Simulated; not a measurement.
An input for the program (CsGeBr3 (R3m)):

```yaml
crystal:
  lattice:
    - [3.9692828316, 2.2916665113, 3.3349688208]
    - [-3.9692828316, 2.2916665113, 3.3349688208]
    - [0.0, -4.5833330226, 3.3349688208]
  atoms:
    - { symbol: Cs, position: [0.00130404, 0.00130404, 0.00130404] }
    - { symbol: Ge, position: [0.47708291, 0.47708291, 0.47708291] }
    - { symbol: Br, position: [0.02866813, 0.50547246, 0.50547246] }
    - { symbol: Br, position: [0.50547246, 0.50547246, 0.02866813] }
    - { symbol: Br, position: [0.50547246, 0.02866813, 0.50547246] }
kpoints:
  mp_grid: { grid: [4, 4, 4] }
hamiltonian:
  xc: pbe
scf:
  occupations: { method: fixed }
gw:
  n_empty_bands: 998
  ecut_chi: 180.0
  qp_bands: [v2, c2]
  qp_kpoints: band_edges
  screening: { model: contour_deformation }
```

```sh
dft run input.yaml --threads 3 --pin off --max-ram 64512MiB --backend cuda --events-out ev --progress --plain --runs-dir out --devices 1 --max-vram 24GiB  # rebuilt from the run's record
```

**Question.** How long will it take on 1 × NVIDIA H100 80GB HBM3 (shared by 3 runs) with 3 threads of AMD EPYC 7R13 (Zen 3), shared host, and how much memory?

It took 59 s; on shared hardware allow 29 s to 2 min. Peak host memory was 4.2 GiB. The sizes that set the cost: 3569 plane waves a state, 13 irreducible k points, 1020 bands summed, 1009 plane waves in the screening and 6 SCF cycles.

The screening grows as filled bands × empty bands × pairs of k points, times the square of the screening basis for the matrix.

[Paths, hosts, dates, memory and timing lines, banners, echoed tables and standing remarks are left out of the program output.]

[Logs are printed without paths, hosts, clocks, repeated set-up lines and the standing remarks that a program may print on its own settings, such as how far it seeks lower states.]

[Runs of the session that timed out or met a known fault of the program may be left out.]

[Cells called generated may have been cut or substituted from an entry of the Crystallography Open Database or the Materials Project.]

[Hosts, paths, dates, database ids (printed as entryN), source tags and the programs' standing remarks are cut or masked in the printed files.]
